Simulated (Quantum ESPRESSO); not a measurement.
# Simulated XPS, UPS and emission spectra of RbNO3, part 14 of 16

What would valence photoemission of RbNO3 look like, and what sets its shape?

Quantum ESPRESSO 7.5; DFT, PBEsol, plane waves, ultrasoft GBRV pseudopotentials, scalar-relativistic (the session's first sound run).

So far. Step 10 (With LDA: self-consistent run): At this level the gap is 2.93 eV on the k-mesh of the self-consistent run, which can miss the band edges. Step 13 (With LDA: bands): At this level the gap is 2.93 eV on the path.

## (15) Other settings: self-consistent run

This step: DFT, PBEsol, plane waves, ultrasoft GBRV pseudopotentials, scalar-relativistic; changed: mixing_beta = 0.2, mixing_mode = "TF", diagonalization = "cg" (Quantum ESPRESSO 7.5).

Some settings are changed to see whether the read-outs move.

scf.in

```
&control
  calculation = 'scf'
  prefix = 'pes'
  outdir = './tmp'
  pseudo_dir = './pp'
  tprnfor = .true.
  tstress = .true.
/
&system
  ibrav = 0
  nat = 5
  ntyp = 3
  ecutwfc = 40.0
  ecutrho = 200.0
  occupations = 'smearing'
  nbnd = 30
  smearing = 'fd'
  degauss = 0.00147
/
&electrons
  conv_thr = 3e-08
  mixing_beta = 0.2
  electron_maxstep = 120
  mixing_mode = 'TF'
  diagonalization = 'cg'
  mixing_ndim = 12
/
ATOMIC_SPECIES
Rb 85.4678 rb_pbesol_v1.uspp.F.UPF
O 15.9990 o_pbesol_v1.2.uspp.F.UPF
N 14.0070 n_pbesol_v1.2.uspp.F.UPF
CELL_PARAMETERS angstrom
 2.819723648 1.627968207 3.460266345
 -2.819723648 1.627968207 3.460266345
 0.000000000 -3.255936414 3.460266345
ATOMIC_POSITIONS crystal
Rb 0.505086000 0.505086000 0.505086000
O 0.095100000 0.095100000 0.705558000
O 0.705558000 0.095100000 0.095100000
O 0.095100000 0.705558000 0.095100000
N 0.966257000 0.966257000 0.966257000
K_POINTS automatic
6 6 6 0 0 0
```

Run with:

```sh
OMP_NUM_THREADS=1 mpirun -n 4 pw.x -nk 4 -in scf.in > scf.out
```

Output:

```text
[banner, memory and clock lines left out]
Program PWSCF v.7.5 starts

          URL

     Message from routine setup:
     using ibrav=0 with symmetry is DISCOURAGED, use correct ibrav instead

     G-vector sticks info

     bravais-lattice index     =            0
     lattice parameter (alat)  =       8.9786  a.u.
     unit-cell volume          =     643.1464 (a.u.)^3
     number of atoms/cell      =            5
     number of atomic types    =            3
     number of electrons       =        32.00
     number of Kohn-Sham states=           30
     kinetic-energy cutoff     =      40.0000  Ry
     charge density cutoff     =     200.0000  Ry
     scf convergence threshold =      3.0E-08
     mixing beta               =       0.2000
     number of iterations used =           12  TF        mixing
     Exchange-correlation= SLA  PW   PSX  PSC
                           (   1   4  10   8   0   0   0)

     celldm(1)=   8.978599  celldm(2)=   0.000000  celldm(3)=   0.000000
     celldm(4)=   0.000000  celldm(5)=   0.000000  celldm(6)=   0.000000

     crystal axes: (cart. coord. in units of alat)
               a(1) = (   0.593467   0.342639   0.728282 )
               a(2) = (  -0.593467   0.342639   0.728282 )
               a(3) = (   0.000000  -0.685277   0.728282 )

     reciprocal axes: (cart. coord. in units 2 pi/alat)
               b(1) = (  0.842506  0.486421  0.457698 )
               b(2) = ( -0.842506  0.486421  0.457698 )
               b(3) = (  0.000000 -0.972842  0.457698 )

     PseudoPot. # 1 for Rb read from file:
     ./pp/rb_pbesol_v1.uspp.F.UPF
     Pseudo is Ultrasoft + core correction, Zval =  9.0
     Generated by new atomic code, or converted to UPF format
     Using radial grid of  881 points,  6 beta functions with:
                l(1) =   0
                l(2) =   0
                l(3) =   1
                l(4) =   1
                l(5) =   2
                l(6) =   2
     Q(r) pseudized with  8 coefficients,  rinner =    1.900   1.900   1.900
                                                       1.900   1.900

     PseudoPot. # 2 for O  read from file:
     ./pp/o_pbesol_v1.2.uspp.F.UPF
     Pseudo is Ultrasoft + core correction, Zval =  6.0
     Generated by new atomic code, or converted to UPF format
     Using radial grid of  737 points,  5 beta functions with:
                l(1) =   0
                l(2) =   0
                l(3) =   1
                l(4) =   1
                l(5) =   2
     Q(r) pseudized with  8 coefficients,  rinner =    0.900   0.900   0.900
                                                       0.900   0.900

     PseudoPot. # 3 for N  read from file:
     ./pp/n_pbesol_v1.2.uspp.F.UPF
     Pseudo is Ultrasoft + core correction, Zval =  5.0
     Generated by new atomic code, or converted to UPF format
     Using radial grid of  729 points,  4 beta functions with:
                l(1) =   0
                l(2) =   0
                l(3) =   1
                l(4) =   1
     Q(r) pseudized with  8 coefficients,  rinner =    0.900   0.900   0.900

     atomic species   valence    mass     pseudopotential
     Rb                9.00    85.46780     Rb( 1.00)
     O                 6.00    15.99900     O ( 1.00)
     N                 5.00    14.00700     N ( 1.00)

      6 Sym. Ops. (no inversion) found

   Cartesian axes

     site n.     atom                  positions (alat units)
         1        Rb     tau(   1) = (   0.0000000  -0.0000000   1.1035358  )
         2        O      tau(   2) = (   0.0000000  -0.4183329   0.6523648  )
         3        O      tau(   3) = (   0.3622869   0.2091664   0.6523648  )
         4        O      tau(   4) = (  -0.3622869   0.2091664   0.6523648  )
         5        N      tau(   5) = (   0.0000000  -0.0000000   2.1111240  )

     number of k points=    32  Fermi-Dirac smearing, width (Ry)=  0.0015
                       cart. coord. in units 2pi/alat
        k(    1) = (   0.0000000   0.0000000   0.0000000), wk =   0.0092593
        k(    2) = (   0.0000000  -0.1621404   0.0762830), wk =   0.0555556
        k(    3) = (   0.0000000  -0.3242808   0.1525660), wk =   0.0555556
        k(    4) = (   0.0000000   0.4864212  -0.2288489), wk =   0.0277778
        k(    5) = (  -0.1404177  -0.0810702   0.1525660), wk =   0.0555556
        k(    6) = (  -0.1404177  -0.2432106   0.2288489), wk =   0.1111111
        k(    7) = (  -0.1404177   0.5674914  -0.1525660), wk =   0.1111111
        k(    8) = (  -0.1404177   0.4053510  -0.0762830), wk =   0.1111111
        k(    9) = (  -0.1404177   0.2432106   0.0000000), wk =   0.0555556
        k(   10) = (  -0.2808354  -0.1621404   0.3051319), wk =   0.0555556
        k(   11) = (  -0.2808354   0.6485616  -0.0762830), wk =   0.1111111
        k(   12) = (  -0.2808354   0.4864212  -0.0000000), wk =   0.0555556
        k(   13) = (   0.4212531   0.2432106  -0.4576979), wk =   0.0277778
        k(   14) = (  -0.0000000   0.0000000   0.2288489), wk =   0.0185185
        k(   15) = (  -0.0000000  -0.1621404   0.3051319), wk =   0.0555556
        k(   16) = (  -0.0000000   0.6485616  -0.0762830), wk =   0.0555556
[...]
k(   25) = (   0.5616709  -0.0000000  -0.2288489), wk =   0.0555556
        k(   26) = (   0.4212531   0.2432106  -0.2288489), wk =   0.0555556
        k(   27) = (  -0.0000000   0.0000000   0.4576979), wk =   0.0185185
        k(   28) = (  -0.0000000   0.8107021   0.0762830), wk =   0.0555556
        k(   29) = (  -0.0000000   0.6485616   0.1525660), wk =   0.0555556
        k(   30) = (   0.7020886   0.4053510  -0.3051319), wk =   0.0555556
        k(   31) = (   0.7020886   0.2432106  -0.2288489), wk =   0.0555556
        k(   32) = (   0.0000000   0.0000000  -0.6865468), wk =   0.0092593

     Dense  grid:    30737 G-vectors     FFT dimensions: (  45,  45,  45)

     Smooth grid:    21945 G-vectors     FFT dimensions: (  40,  40,  40)

     Check: negative core charge=   -0.000002

     Initial potential from superposition of free atoms

     starting charge      31.4942, renormalised to      32.0000

     negative rho (up, down):  6.969E-02 0.000E+00
     Starting wfcs are   26 randomized atomic wfcs +    4 random wfcs

     per-process dynamical memory:    40.5 Mb

     Self-consistent Calculation

     iteration #  1     ecut=    40.00 Ry     beta= 0.20
     CG style diagonalization
     ethr =  1.00E-02,  avg # of iterations =  4.2

     negative rho (up, down):  6.893E-02 0.000E+00

     total energy              =    -169.90675072 Ry
     estimated scf accuracy    <       0.70409181 Ry

[...]
total energy              =    -169.85399361 Ry
     estimated scf accuracy    <       0.00000007 Ry

     iteration # 16     ecut=    40.00 Ry     beta= 0.20
     CG style diagonalization
     ethr =  2.21E-10,  avg # of iterations =  3.3

     negative rho (up, down):  6.903E-02 0.000E+00

     total energy              =    -169.85399371 Ry
     estimated scf accuracy    <       0.00000005 Ry

     iteration # 17     ecut=    40.00 Ry     beta= 0.20
     CG style diagonalization
     ethr =  1.51E-10,  avg # of iterations =  3.0

     negative rho (up, down):  6.903E-02 0.000E+00

     End of self-consistent calculation

          k = 0.0000 0.0000 0.0000 (  2725 PWs)   bands (ev):

   -23.9402 -22.9931 -18.3930 -18.3930  -8.0753  -7.1303  -7.1303  -7.0627
    -6.0585  -5.5860  -5.5860  -0.4390  -0.4390  -0.3940  -0.3940   1.4404
     4.9804   6.1730   9.5344   9.5344   9.9228  10.9430  11.9318  11.9318
    13.8793  14.1443  14.1443  15.6291  15.7270  15.7273

          k = 0.0000-0.1621 0.0763 (  2745 PWs)   bands (ev):

   -23.9331 -22.9997 -18.3966 -18.3928  -8.1076  -7.1646  -7.1414  -6.9739
    -6.0930  -5.5678  -5.5611  -0.5378  -0.5009  -0.3484  -0.3353   1.3824
     4.9521   6.5371   9.4032   9.7128  10.0457  10.9740  11.9050  12.0462
    13.2820  13.9962  14.0691  15.0932  15.5439  16.0568

          k = 0.0000-0.3243 0.1526 (  2746 PWs)   bands (ev):

   -23.9184 -23.0131 -18.4037 -18.3925  -8.1644  -7.2066  -7.1631  -6.8207
    -6.1577  -5.5450  -5.5113  -0.7236  -0.5601  -0.2829  -0.2573   1.2684
     4.9244   7.3920   9.0815  10.1111  10.2811  11.1806  11.7610  11.8405
    12.6420  13.8327  13.8951  15.0033  15.1383  15.8266

          k = 0.0000 0.4864-0.2288 (  2750 PWs)   bands (ev):

   -23.9109 -23.0199 -18.4072 -18.3923  -8.1900  -7.2236  -7.1736  -6.7453
    -6.1890  -5.5402  -5.4864  -0.8117  -0.5824  -0.2642  -0.2113   1.2122
     4.9173   8.0731   8.7541  10.2967  10.3394  11.2343  11.5934  11.8087
    12.6905  13.4068  13.7589  14.7335  15.2489  15.8136

          k =-0.1404-0.0811 0.1526 (  2731 PWs)   bands (ev):

   -23.9309 -23.0000 -18.3969 -18.3951  -8.1154  -7.1691  -7.1571  -6.9889
    -6.0983  -5.5520  -5.5491  -0.5762  -0.4615  -0.3339  -0.3181   1.3912
     4.8941   6.7432   9.2361   9.8966   9.9952  11.1338  11.8633  11.8741
    13.3370  14.0703  14.2568  15.1060  15.2952  16.3195

          k =-0.1404-0.2432 0.2288 (  2732 PWs)   bands (ev):

   -23.9197 -23.0088 -18.4044 -18.3956  -8.1258  -7.2008  -7.1843  -6.9343
[...]
12.7705  13.8777  14.2040  14.8825  15.1071  16.0775

          k =-0.1404 0.5675-0.1526 (  2747 PWs)   bands (ev):

[...]
12.6041  13.4419  13.9338  14.6185  15.2865  16.0763

          k =-0.1404 0.4054-0.0763 (  2744 PWs)   bands (ev):

[...]
12.5320  13.3578  14.1298  14.6798  15.7690  16.0650

          k =-0.1404 0.2432 0.0000 (  2745 PWs)   bands (ev):

[...]
12.7256  13.5771  14.1295  15.0235  15.4928  16.0277

          k =-0.2808-0.1621 0.3051 (  2726 PWs)   bands (ev):

[...]
12.7785  13.3972  14.1914  14.8915  15.1385  15.8514

          k =-0.2808 0.6486-0.0763 (  2743 PWs)   bands (ev):

[...]
12.4740  13.0577  13.9782  14.9015  15.1891  15.9166

          k =-0.2808 0.4864-0.0000 (  2739 PWs)   bands (ev):

[...]
12.6699  12.7754  14.2935  14.6708  15.4994  16.4106

          k = 0.4213 0.2432-0.4577 (  2742 PWs)   bands (ev):

[...]
12.2000  12.4070  14.0500  14.8455  15.2785  15.7837

          k =-0.0000 0.0000 0.2288 (  2758 PWs)   bands (ev):

[...]
14.1639  14.1639  14.2214  15.6229  15.6230  16.0392

          k =-0.0000-0.1621 0.3051 (  2740 PWs)   bands (ev):

[...]
13.2382  14.0698  14.3336  14.9411  15.2312  16.0869

          k =-0.0000 0.6486-0.0763 (  2750 PWs)   bands (ev):

[...]
12.8369  13.5184  13.9732  14.6799  15.0444  16.0154

          k =-0.0000 0.4864-0.0000 (  2753 PWs)   bands (ev):

[...]
k =-0.0000 0.3243 0.0763 (  2745 PWs)   bands (ev):

[...]
k =-0.1404-0.0811 0.3814 (  2751 PWs)   bands (ev):

[...]
k =-0.1404 0.7296 0.0000 (  2752 PWs)   bands (ev):

[...]
k =-0.1404 0.5675 0.0763 (  2755 PWs)   bands (ev):

[...]
k =-0.1404 0.4054 0.1526 (  2744 PWs)   bands (ev):

[...]
k = 0.5617 0.3243-0.3814 (  2744 PWs)   bands (ev):

[...]
k = 0.5617 0.1621-0.3051 (  2755 PWs)   bands (ev):

[...]
k = 0.5617-0.0000-0.2288 (  2740 PWs)   bands (ev):

[...]
k = 0.4213 0.2432-0.2288 (  2763 PWs)   bands (ev):

[...]
k =-0.0000 0.0000 0.4577 (  2755 PWs)   bands (ev):

[...]
k =-0.0000 0.8107 0.0763 (  2758 PWs)   bands (ev):

[...]
12.7313  13.5143  13.6202  14.4480  15.0707  15.3697

          k =-0.0000 0.6486 0.1526 (  2768 PWs)   bands (ev):

[...]
13.0389  13.3795  13.4985  14.6488  14.9106  15.4099

          k = 0.7021 0.4054-0.3051 (  2768 PWs)   bands (ev):

[...]
-6.1998  -5.4317  -5.4104  -0.5705  -0.5230  -0.1829  -0.1289   1.4439
     4.6134   8.4739   9.4118  10.1117  10.6490  11.0829  11.7327  12.4150
    12.6144  12.7064  13.6062  14.1014  15.2925  15.2949

          k = 0.7021 0.2432-0.2288 (  2766 PWs)   bands (ev):

   -23.9068 -23.0106 -18.4123 -18.4038  -8.1553  -7.3378  -7.2829  -6.9171
    -6.1458  -5.4853  -5.4214  -0.6259  -0.5234  -0.2271  -0.1443   1.3691
     4.7452   8.5721   9.4130   9.9205  10.6571  10.9961  11.7158  12.3549
    12.4443  13.2946  13.4474  14.4551  15.0461  15.1261

          k = 0.0000 0.0000-0.6865 (  2744 PWs)   bands (ev):

   -23.9080 -23.0077 -18.4029 -18.4029  -8.4009  -7.3299  -7.3299  -6.7257
    -6.2352  -5.3925  -5.3925  -0.5358  -0.5358  -0.1238  -0.1238   1.4925
     4.5156   8.4213   9.5885  10.4928  10.4928  10.8724  12.3697  12.3697
    12.5546  12.5910  12.5910  14.0682  15.7137  15.7139

     the Fermi energy is     3.8912 ev

!    total energy              =    -169.85399386 Ry
     estimated scf accuracy    <          4.7E-09 Ry
     smearing contrib. (-TS)   =      -0.00000000 Ry
     internal energy E=F+TS    =    -169.85399386 Ry

     The total energy is F=E-TS. E is the sum of the following terms:
     one-electron contribution =    -104.43912923 Ry
     hartree contribution      =      64.65437587 Ry
     xc contribution           =     -39.73525323 Ry
     ewald contribution        =     -90.33398728 Ry

     convergence has been achieved in  17 iterations

     negative rho (up, down):  6.903E-02 0.000E+00

     Forces acting on atoms (cartesian axes, Ry/au):

     atom    1 type  1   force =    -0.00000000   -0.00000000    0.00429486
     atom    2 type  2   force =     0.00000000   -0.01952871   -0.00088090
     atom    3 type  2   force =     0.01691236    0.00976435   -0.00088090
     atom    4 type  2   force =    -0.01691236    0.00976435   -0.00088090
     atom    5 type  3   force =    -0.00000000   -0.00000000   -0.00165217

     Total force =     0.034170     Total SCF correction =     0.000182

     Computing stress (Cartesian axis) and pressure

     negative rho (up, down):  6.903E-02 0.000E+00
          total   stress  (Ry/bohr**3)                   (kbar)     P=      -17.83
  -0.00015736  -0.00000000  -0.00000000          -23.15       -0.00       -0.00
  -0.00000000  -0.00015736   0.00000000           -0.00      -23.15        0.00
  -0.00000000   0.00000000  -0.00004892           -0.00        0.00       -7.20

     XML data file, charge density, pseudopotentials, collected wavefunctions

                                        0.00s GPU  (    9951 calls)
```

Wall time 31 s (4 MPI ranks of Arm Neoverse V1, shared host).

Numbers from this step:

```yaml
free_energy: -2310.9813 eV
fermi_energy: 3.891 eV
pressure: -1.783 GPa
gap_on_the_k_mesh: 3.023 eV
```

Against step 2 (now other mixing and other solver), the free energy stays within 0.05 meV an atom and the gap on the k-mesh stays at 3.02 eV. The two runs end at the same energy.

(Part 14 of 16 ends here.)

[Logs are printed without paths, hosts, clocks, repeated set-up lines and the standing remarks that a program may print on its own settings, such as how far it seeks lower states.]

[Hosts, paths, dates, database ids (printed as entryN), source tags and the programs' standing remarks are cut or masked in the printed files.]

[Maps of the electrostatic potential energy from the unnamed code leave out the sawtooth potential of an applied field or a dipole correction, so their vacuum need not be flat; work functions include it.]

[Peak lists hold at most the 14 tallest peaks of each spectrum; further lines can be left out.]
